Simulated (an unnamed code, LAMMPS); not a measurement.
# Convergence of a linear-scaling basis for ionic liquid Pyr13+ FSI- at 400 K (144 atoms)

Wanted: errors and times of a linear-scaling basis for ionic liquid Pyr13+ FSI- at 400 K (144 atoms). A setting counts as converged where the r.m.s. difference of forces stays under 1 % of the r.m.s. force.

Calculated with the unnamed code; Kohn-Sham DFT, PBE+D4, PAW (set soft_2), plane waves.

This is a report of a sequence of runs, with most program output left out.

### 1. Starting point

The cell holds 144 atoms: 32 C, 8 N, 72 H, 8 S, 16 O and 8 F. Cell: a = 11.551 Å, b = 11.551 Å, c = 11.551 Å, α = 90.0°, β = 90.0°, γ = 90.0°. 4 Pyr13+, 4 FSI- placed at random, at 1.33 g/cm³; overlaps pushed apart, then 10 ps at 700 K with MMFF94 bonds, angles, torsions, charges and radii (Halgren, J. Comput. Chem. 17, 490 (1996)) in harmonic and 12-6 forms; charges of ions scaled by 0.8. Snapshot after 30 ps at 400 K and fixed volume.

What the set-up can't give: The network of contacts between molecules at the start is that of the classical potential that made the cell, and needn't be the one that DFT or experiment would give. The density was typed from a rule of thumb and may lie off the real one at this temperature. Sampling is at Γ alone, for a cell whose shortest periodic width is 12 Å.

### 2. How the cell was made

A classical potential makes the cell, at a small fraction of what the same run would cost in DFT.

This step: classical MD, MMFF94 bonds, angles, torsions, charges and radii (Halgren, J. Comput. Chem. 17, 490 (1996)) in harmonic and 12-6 forms; charges of ions scaled by 0.8 (LAMMPS 22 Jul 2025 - Update 4).

in.lmp reads:

```
# ionic liquid Pyr13+ FSI-
units real
atom_style full
boundary p p p
bond_style harmonic
angle_style harmonic
dihedral_style opls
improper_style harmonic
special_bonds lj 0 0 0.5 coul 0 0 0.75
read_data data.lmp
neigh_modify delay 0 every 1 check yes one 4000
comm_modify cutoff 12.0
timestep 0.5
thermo_style custom step time temp pe press density
thermo_modify norm yes
# push overlapping molecules apart
pair_style soft 2.6
pair_coeff * * 0.0
variable a equal ramp(1,60)
fix ad all adapt 1 pair soft a * * v_a
velocity all create 700 332404 mom yes dist gaussian
fix lim all nve/limit 0.03
fix lan all langevin 700 700 50 332405 zero yes
thermo 1000
run 3000 post no
unfix ad
pair_style lj/cut/coul/long 9.0
pair_modify mix arithmetic tail yes
pair_coeff 1 1 0.0678 3.3680   # C
pair_coeff 2 2 0.0721 3.3270   # N
pair_coeff 3 3 0.0216 2.5400   # H
pair_coeff 4 4 0.0721 3.5530   # N
pair_coeff 5 5 0.2681 3.4180   # S
pair_coeff 6 6 0.0763 3.0960   # O
# [... 19 lines left out ...]
compute msd all msd com yes
thermo 7500
fix md all nvt temp 400 400 100
run 30000 post no
print "== T400: mean square displacement over the hold $(c_msd[4]:%.2f) A^2"
unfix md
uncompute msd
write_dump all custom T400.dump id type xs ys zs modify sort id
```

On the command line:

```
$ lmp -in in.lmp -log none -nocite
```

The input also reads data.lmp (atoms, bonds and types; not printed here).

### 3. Plane-wave single point

The first run uses the default basis; a harder plane-wave run follows as the reference for the support functions.

input.yaml reads:

```yaml
crystal:
  lattice:
    - [11.55084, 0.0, 0.0]
    - [0.0, 11.55084, 0.0]
    - [0.0, 0.0, 11.55084]
  atoms:
    - { symbol: C, position: [0.9638, 0.12988, 0.87074] }
    - { symbol: C, position: [0.94866, 0.25682, 0.87627] }
    - { symbol: C, position: [0.97294, 0.32737, 0.76733] }
    - { symbol: "N", position: [0.9936, 0.45339, 0.79619] }
    - { symbol: C, position: [0.10249, 0.46989, 0.87146] }
    - { symbol: C, position: [0.89474, 0.50822, 0.8628] }
    - { symbol: C, position: [0.87568, 0.61175, 0.79401] }
    - { symbol: C, position: [0.90146, 0.58199, 0.67179] }
    - { symbol: C, position: [0.00525, 0.51744, 0.68789] }
    - { symbol: H, position: [0.89392, 0.0823, 0.8262] }
    - { symbol: H, position: [0.94908, 0.09279, 0.95535] }
    - { symbol: H, position: [0.05489, 0.10271, 0.84849] }
    - { symbol: H, position: [0.86174, 0.27505, 0.90057] }
    - { symbol: H, position: [0.00293, 0.28218, 0.94786] }
    - { symbol: H, position: [0.05106, 0.30219, 0.72714] }
    - { symbol: H, position: [0.90707, 0.32015, 0.69854] }
    - { symbol: H, position: [0.08628, 0.45048, 0.96088] }
    - { symbol: H, position: [0.12971, 0.56146, 0.87105] }
    - { symbol: H, position: [0.17595, 0.42508, 0.83589] }
    - { symbol: H, position: [0.81338, 0.46077, 0.8431] }
    - { symbol: H, position: [0.91468, 0.52173, 0.95866] }
    - { symbol: H, position: [0.94608, 0.66907, 0.82379] }
    - { symbol: H, position: [0.79625, 0.66101, 0.807] }
    - { symbol: H, position: [0.92124, 0.65527, 0.61409] }
    - { symbol: H, position: [0.83144, 0.5262, 0.63638] }
    - { symbol: H, position: [0.07696, 0.57864, 0.69779] }
    - { symbol: H, position: [0.02494, 0.457, 0.62166] }
    - { symbol: C, position: [0.68315, 0.79177, 0.61703] }
    - { symbol: C, position: [0.59091, 0.88146, 0.59561] }
    - { symbol: C, position: [0.4822, 0.81562, 0.58509] }
    - { symbol: "N", position: [0.376, 0.89488, 0.59201] }
    - { symbol: C, position: [0.37348, 0.99083, 0.50285] }
    [... 106 atom lines left out ...]
    - { symbol: O, position: [0.26953, 0.62537, 0.35774] }
    - { symbol: F, position: [0.16554, 0.54836, 0.51689] }
    - { symbol: S, position: [0.26788, 0.32242, 0.50743] }
    - { symbol: O, position: [0.20852, 0.23055, 0.44449] }
    - { symbol: O, position: [0.22645, 0.34722, 0.62265] }
    - { symbol: F, position: [0.3845, 0.25155, 0.54704] }
kpoints:
  mp_grid: { grid: [1, 1, 1] }
hamiltonian:
  xc: pbe
  dispersion: d4
scf:
  occupations: { method: fixed }
output:
  forces: true
  stress: true
  populations: true
  dos:
    method: { smearing: { sigma: 0.08 } }
    de: 0.1
    projected: { site_lists: { C: [C], F: [F], H: [H], "N": ["N"], O: [O] } }
  eigenvalues: true
  write_density: true
  write_potential: true
  volumetric_format: npy
  elf: true
```

On the command line:

```
$ dft run input.yaml --threads 8 --pin off --max-ram 15872MiB --backend cpu --events-out ev --progress --plain --runs-dir out
```

Run time: 5.4 s. Hardware: 8 threads of AMD EPYC 9R45, shared host; peak memory 2.1 GiB.

The program notes that the exchange-correlation potential is rough where the density is thin.

Read from the output:

- free energy: -35004.4757 eV
- free energy per atom: -243.0866 eV/atom
- SCF cycles: 10
- pressure: 2.267 GPa
- r.m.s. force component: 1.051 eV/Å
- longest force: 5.613 eV/Å
- Fermi energy: -0.308 eV
- gap (highest filled to lowest empty level): 4.802 eV
- spilling of the projection: 0.01666

The r.m.s. force component of 1.1 eV/Å and the pressure of 2.3 GPa set the scale for the differences below.

### 4. Plane waves at 750 eV (750 eV)

The grid of the support functions holds more waves than the default cutoff, so they are judged against a harder plane-wave run.

input.yaml, the sections that differ from step 3:

```yaml
output:
  forces: true
  eigenvalues: true
basis:
  ecutwfc: "750 eV"
# crystal, kpoints, hamiltonian, scf: as in step 3
```

Wall time 6.2 s (8 threads); peak memory 4.2 GiB; 45 s of CPU time.

Forces differ from the reference by 5.0 meV/Å r.m.s., 0.47 % of their size, within a tolerance of 1 %; the energy by -3.8 meV/atom.

### 5. Support functions medium

With localised support functions most steps grow linearly with size, though the diagonalisation grows faster unless the density matrix is cut; this run measures error and cost at this size. Besides, the program derives a nominal cutoff of 631 eV for this run, against the reference's 750.

This step: Kohn-Sham DFT, PBE+D4, PAW (set soft_2), localised support functions (medium) (unnamed code).

input.yaml, the sections that differ from step 4:

```yaml
scf:
  occupations: { method: fixed }
  eigensolver: { kind: { support_functions: { accuracy: medium } } }
  max_iter: 150
# crystal, kpoints, hamiltonian, output: as in step 4
# basis: removed
```

It took 35 s on 8 threads; peak memory 4.7 GiB.

The program notes that the band table was not solved further than the SCF left it and it switched symmetry off.

Keys that differ from the reference: basis.ecutwfc removed, support_functions.accuracy = "medium" and scf.max_iter = 150.

Forces differ from the reference by 0.70 meV/Å r.m.s., 0.066 % of their size, well within a tolerance of 1 %; the energy by -0.54 meV/atom. It took 5.6 times the reference's time (shared host, so rough).

### 6. Support functions low

With localised support functions most steps grow linearly with size, though the diagonalisation grows faster unless the density matrix is cut; this run measures error and cost at this size. Besides, the program derives a nominal cutoff of 420 eV for this run, against the reference's 750.

This step: Kohn-Sham DFT, PBE+D4, PAW (set soft_2), localised support functions (low) (unnamed code).

input.yaml, the sections that differ from step 5:

```yaml
scf:
  occupations: { method: fixed }
  eigensolver: { kind: { support_functions: { accuracy: low } } }
  max_iter: 150
# crystal, kpoints, hamiltonian, output: as in step 5
```

It took 30 s on 8 threads; peak memory 4.5 GiB; 3.8 min of CPU time.

Keys that differ from the reference: basis.ecutwfc removed, support_functions.accuracy = "low" and scf.max_iter = 150.

Forces differ from the reference by 0.85 meV/Å r.m.s., 0.081 % of their size, well within a tolerance of 1 %; the energy by -0.54 meV/atom. It took 4.9 times the reference's time (shared host, so rough).

### 7. Support functions high

The cell is solved in localised support functions. Besides, the program derives a nominal cutoff of 795 eV for this run, against the reference's 750.

This step: Kohn-Sham DFT, PBE+D4, PAW (set soft_2), localised support functions (high) (unnamed code).

input.yaml, the sections that differ from step 6:

```yaml
scf:
  occupations: { method: fixed }
  eigensolver: { kind: { support_functions: { accuracy: high } } }
  max_iter: 150
# crystal, kpoints, hamiltonian, output: as in step 6
```

The job ended after 2.7 min (8 threads; peak memory 13 GiB; 21 min of CPU time).

Keys that differ from the reference: basis.ecutwfc removed, support_functions.accuracy = "high" and scf.max_iter = 150.

Forces differ from the reference by 0.48 meV/Å r.m.s., 0.045 % of their size, well within a tolerance of 1 %; the energy by -0.59 meV/atom. It took 26 times the reference's time (shared host, so rough).

### 8. Support functions medium, radius 3.29 Å

The radius confines each support function; a larger one gives more freedom and more work per atom. Besides, the program derives a nominal cutoff of 631 eV for this run, against the reference's 750.

This step: Kohn-Sham DFT, PBE+D4, PAW (set soft_2), localised support functions (medium) (unnamed code).

input.yaml, the sections that differ from step 7:

```yaml
scf:
  occupations: { method: fixed }
  eigensolver: { kind: { support_functions: { accuracy: medium, radius: 3.29 } } }
  max_iter: 150
# crystal, kpoints, hamiltonian, output: as in step 7
```

Elapsed: 33 s, on 8 threads; peak memory 4.6 GiB; 4.1 min of CPU time.

Keys that differ from the reference: basis.ecutwfc removed, support_functions.accuracy = "medium", support_functions.radius = 3.29 and scf.max_iter = 150.

Forces differ from the reference by 0.81 meV/Å r.m.s., 0.077 % of their size, well within a tolerance of 1 %; the energy by -0.54 meV/atom. It took 5.4 times the reference's time (shared host, so rough).

### 9. Support functions medium, radius 3.56 Å

input.yaml, the sections that differ from step 8:

```yaml
scf:
  occupations: { method: fixed }
  eigensolver: { kind: { support_functions: { accuracy: medium, radius: 3.56 } } }
  max_iter: 150
# crystal, kpoints, hamiltonian, output: as in step 8
```

It took 35 s on 8 threads; peak memory 5 GiB.

Keys that differ from the reference: basis.ecutwfc removed, support_functions.accuracy = "medium", support_functions.radius = 3.56 and scf.max_iter = 150.

Forces differ from the reference by 0.67 meV/Å r.m.s., 0.063 % of their size, well within a tolerance of 1 %; the energy by -0.54 meV/atom. It took 5.6 times the reference's time (shared host, so rough).

### 10. Support functions medium, radius 3.8 Å

input.yaml, the sections that differ from step 9:

```yaml
scf:
  occupations: { method: fixed }
  eigensolver: { kind: { support_functions: { accuracy: medium, radius: 3.8 } } }
  max_iter: 150
# crystal, kpoints, hamiltonian, output: as in step 9
```

The job ended after 47 s (8 threads; peak memory 5.5 GiB).

Keys that differ from the reference: basis.ecutwfc removed, support_functions.accuracy = "medium", support_functions.radius = 3.8 and scf.max_iter = 150.

Forces differ from the reference by 0.53 meV/Å r.m.s., 0.051 % of their size, well within a tolerance of 1 %; the energy by -0.54 meV/atom. It took 7.6 times the reference's time (shared host, so rough).

### 11. Support functions medium, radius 4.07 Å

input.yaml, the sections that differ from step 10:

```yaml
scf:
  occupations: { method: fixed }
  eigensolver: { kind: { support_functions: { accuracy: medium, radius: 4.07 } } }
  max_iter: 150
# crystal, kpoints, hamiltonian, output: as in step 10
```

Run time: 54 s. Hardware: 8 threads; peak memory 6 GiB; 6.8 min of CPU time.

Keys that differ from the reference: basis.ecutwfc removed, support_functions.accuracy = "medium", support_functions.radius = 4.07 and scf.max_iter = 150.

Forces differ from the reference by 0.48 meV/Å r.m.s., 0.046 % of their size, well within a tolerance of 1 %; the energy by -0.54 meV/atom. It took 8.8 times the reference's time (shared host, so rough).

### 12. Support functions medium, radius 4.58 Å

input.yaml, the sections that differ from step 11:

```yaml
scf:
  occupations: { method: fixed }
  eigensolver: { kind: { support_functions: { accuracy: medium, radius: 4.58 } } }
  max_iter: 150
# crystal, kpoints, hamiltonian, output: as in step 11
```

Run time: 74 s. Hardware: 8 threads; peak memory 7.4 GiB.

Keys that differ from the reference: basis.ecutwfc removed, support_functions.accuracy = "medium", support_functions.radius = 4.58 and scf.max_iter = 150.

Forces differ from the reference by 0.46 meV/Å r.m.s., 0.043 % of their size, well within a tolerance of 1 %; the energy by -0.54 meV/atom. It took 12 times the reference's time (shared host, so rough).

### 13. Support functions medium, radius 5.08 Å

input.yaml, the sections that differ from step 12:

```yaml
scf:
  occupations: { method: fixed }
  eigensolver: { kind: { support_functions: { accuracy: medium, radius: 5.08 } } }
  max_iter: 150
# crystal, kpoints, hamiltonian, output: as in step 12
```

Wall time 1.9 min (8 threads); peak memory 9.2 GiB.

Keys that differ from the reference: basis.ecutwfc removed, support_functions.accuracy = "medium", support_functions.radius = 5.08 and scf.max_iter = 150.

Forces differ from the reference by 0.45 meV/Å r.m.s., 0.043 % of their size, well within a tolerance of 1 %; the energy by -0.54 meV/atom. It took 18 times the reference's time (shared host, so rough).

### 14. Another setting: basis.ecutwfc = "550 eV"

Changed here: basis.ecutwfc = "550 eV".

This step: Kohn-Sham DFT, PBE+D4, PAW (set soft_2), plane waves (unnamed code).

input.yaml, the sections that differ from step 13:

```yaml
kpoints:
  mp_grid: { grid: [1, 1, 1], shift: [0.0, 0.0, 0.0] }
scf:
  occupations: { method: fixed }
output:
  forces: true
  stress: true
  populations: true
  dos:
    method: { smearing: { sigma: 0.15 } }
    de: 0.1
    projected: { site_lists: { C: [C], F: [F], H: [H], "N": ["N"], O: [O] } }
  eigenvalues: true
basis:
  ecutwfc: "550 eV"
# crystal, hamiltonian: as in step 13
```

It took 6.6 s on 8 threads; peak memory 2.8 GiB.

Forces differ from the reference by 4.7 meV/Å r.m.s., 0.45 % of their size, within a tolerance of 1 %; the energy by -3.2 meV/atom.

### 15. Cost against change

Each row is set against the plane-wave reference (Kohn-Sham DFT, PBE+D4, PAW (set soft_2), plane waves; r.m.s. force component 1.05 eV/Å). Energies are set beside the reference only for runs with its functional, potentials and electron count. Times are for 8 threads of AMD EPYC 9R45, shared host. The reference's time includes the DOS, ELF, the stress and grids, which some other runs skip.

```
                           run  Δ force, r.m.s. (meV/Å)  share of r.m.s. force (%)  Δ energy (meV/atom)  Δ pressure (GPa)  Δ gap (eV)  cycles   time  host memory (GiB)
                     reference                        -                          -                    -                 -           -      10  5.4 s                2.1
plane waves at 750 eV (750 eV)                     4.97                      0.473                -3.76                 -      3.0e-4      10  6.2 s                4.2
      basis.ecutwfc = "550 eV"                     4.73                      0.450                -3.16           -0.0092      6.0e-4      10  6.6 s                2.8
```

### 16. All settings compared

Differences are against the run with plane waves at 750 eV (Kohn-Sham DFT, PBE+D4, PAW (set soft_2), plane waves), whose r.m.s. force component is 1.05 eV/Å. Energies are set beside the reference only for runs with its functional, potentials and electron count. Times are for 8 threads of AMD EPYC 9R45, shared host.

```
                                    run  Δ force, r.m.s. (meV/Å)  share of r.m.s. force (%)  Δ energy (meV/atom)  Δ gap (eV)  cycles     time  host memory (GiB)
                              reference                        -                          -                    -           -      10    6.2 s                4.2
               support functions medium                    0.697                     0.0663               -0.539      6.0e-4      14     35 s                4.7
                  support functions low                    0.848                     0.0807               -0.538      0.0023      12     30 s                4.5
                 support functions high                    0.477                     0.0454               -0.591      2.0e-4      19  2.7 min                 13
support functions medium, radius 3.29 Å                    0.812                     0.0773               -0.539      9.0e-4      14     33 s                4.6
support functions medium, radius 3.56 Å                    0.665                     0.0633               -0.539      6.0e-4      14     35 s                5.0
 support functions medium, radius 3.8 Å                    0.531                     0.0505               -0.539      6.0e-4      14     47 s                5.5
support functions medium, radius 4.07 Å                    0.484                     0.0461               -0.539      4.0e-4      14     54 s                6.0
support functions medium, radius 4.58 Å                    0.456                     0.0434               -0.539      2.0e-4      14     74 s                7.4
support functions medium, radius 5.08 Å                    0.454                     0.0432               -0.539      2.0e-4      14  1.9 min                9.2
```

[end of part 1 of 2]

[Logs are printed without paths, hosts, clocks, repeated set-up lines and the standing remarks that a program may print on its own settings, such as how far it seeks lower states.]

[Hosts, paths, dates, database ids (printed as entryN), source tags and the programs' standing remarks are cut or masked in the printed files.]

[The MMFF94 radii named for the starting cell were scaled by 0.96; in molecules described by MMFF94, hydrogen bound to N, O or S took a small fixed 12-6 site in their place.]
